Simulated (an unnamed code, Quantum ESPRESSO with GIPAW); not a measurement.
# AlPO4: working out the 17O quadrupolar coupling

A plane-wave PAW calculation (PBEsol, the unnamed code) gives this electric field gradient, in 10²¹ V/m² and Cartesian axes, at one O site of AlPO4 (atom 12; bridging Al-O-P, 180°; site symmetry 3m):

```
      0.0000        5.8046       -5.8046
      5.8046        0.0000       -5.8046
     -5.8046       -5.8046        0.0000
```

17O has spin 5/2, Q = -0.02558 barn and |γ|/2π = 5.7742 MHz/T. The cell is the F-43m form of a database entry, atoms relaxed, static and at 0 K. 

**Task.** Find C_Q, η_Q and ν_Q, and the shift and width of the central transition under fast MAS at 16.4 T and 18.8 T.

1. The tensor is symmetric and traceless. Its eigenvalues, ordered by size, are V_xx = -5.8046, V_yy = -5.8046 and V_zz = 11.6092.

2. η_Q = (V_xx − V_yy)/V_zz = 0.000.

3. C_Q = eQV_zz/h. One unit of 10²¹ V/m² with one barn gives 24.18 MHz, so C_Q = 24.18 × −0.02558 × 11.6092 = -7.181 MHz. A spectrum shows its size, not its sign.

4. ν_Q = 3C_Q/[2I(2I−1)] = 1.077 MHz in size, and P_Q = |C_Q|√(1 + η²/3) = 7.181 MHz.

5. The resonances lie at ν0 = 94.70 and 108.56 MHz, so ν_Q/ν0 is 0.011 at most and second order holds. The centre of gravity moves by δ_Q = −(3/40)(P_Q/ν0)² F × 10⁶ ppm, with F = [I(I+1) − 3/4]/[I²(2I−1)²] = 0.08: -34.5 ppm at 16.4 T and -26.3 ppm at 18.8 T.

6. Summing the second-order term over orientations gives a full width of 73.9 ppm (7.0 kHz) and 56.2 ppm (6.1 kHz). In ppm both fall as 1/B²: (16.4/18.8)² = 0.761. The spinning rate must pass the static width for this shape to show cleanly.

Run time: 6 s on 8 threads of Arm Neoverse N1, shared host (unnamed code, SCF and fields at the nuclei, PBEsol, AlPO4, 30 atoms, k-mesh 2×2×2, cutoff 420 eV).

[Banner, clock, file and message-heading lines were taken out of the pw.x and gipaw.x logs.]

[Logs are printed without paths, hosts, clocks, repeated set-up lines and the standing remarks that a program may print on its own settings, such as how far it seeks lower states.]

[Hosts, paths, dates, database ids (printed as entryN), source tags and the programs' standing remarks are cut or masked in the printed files.]

[This study's Quantum ESPRESSO runs used a patched development version (8.0dev).]
